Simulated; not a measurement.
In doubt: masses and optical values from hybrid runs of this build are listed as unsure, which bears on the screening that GW takes from such a start.

Rows from a G0W0 calculation on PbI2 (P-3m1) (G0W0 on HSE06, plane waves, PAW; 6×6×2 mesh, 374 empty bands, screening to 120 eV), in eV. Spin-orbit coupling is left out.

```
row                       k  band  start       Σx  Σc at the solution      Vxc
  A  (0.000, 0.000, -0.500)    v1  4.666  -17.302               0.978  -15.866
  B  (0.000, 0.000, -0.500)    c1  7.583   -7.190              -3.325  -10.602
  C  (0.000, 0.000, -0.500)    v2  3.730  -17.464               1.646  -15.363
  D  (0.000, 0.000, -0.500)    c2  8.539   -8.068              -3.357  -11.597
```

Question: Give the quasiparticle energies and the shift of each level.

The quasiparticle equation reads E = start + Σx + Σc(E) − Vxc.

```csv
row,E (eV),shift (eV)
A,4.207,−0.458
B,7.669,+0.086
C,3.276,−0.455
D,8.712,+0.173
```

The gap over the computed points goes from 2.92 eV to 3.46 eV.

Limits: not at the basis limit; no spin-orbit coupling; coarse k mesh.

The run (G0W0, HSE06, PbI2, 3 atoms, k-mesh 6×6×2, cutoff 420 eV, 374 empty bands, screening cutoff 120 eV, contour deformation) took 60 s on 1 × NVIDIA H100 80GB HBM3 (shared by up to 6 runs) with 3 threads of AMD EPYC 7R13 (Zen 3), shared host.

[Paths, hosts, dates, memory and timing lines, banners, echoed tables and standing remarks are left out of the program output.]

[Logs are printed without paths, hosts, clocks, repeated set-up lines and the standing remarks that a program may print on its own settings, such as how far it seeks lower states.]

[Runs of the session that timed out or met a known fault of the program may be left out.]

[Cells called generated may have been cut or substituted from an entry of the Crystallography Open Database or the Materials Project.]

[Hosts, paths, dates, database ids (printed as entryN), source tags and the programs' standing remarks are cut or masked in the printed files.]
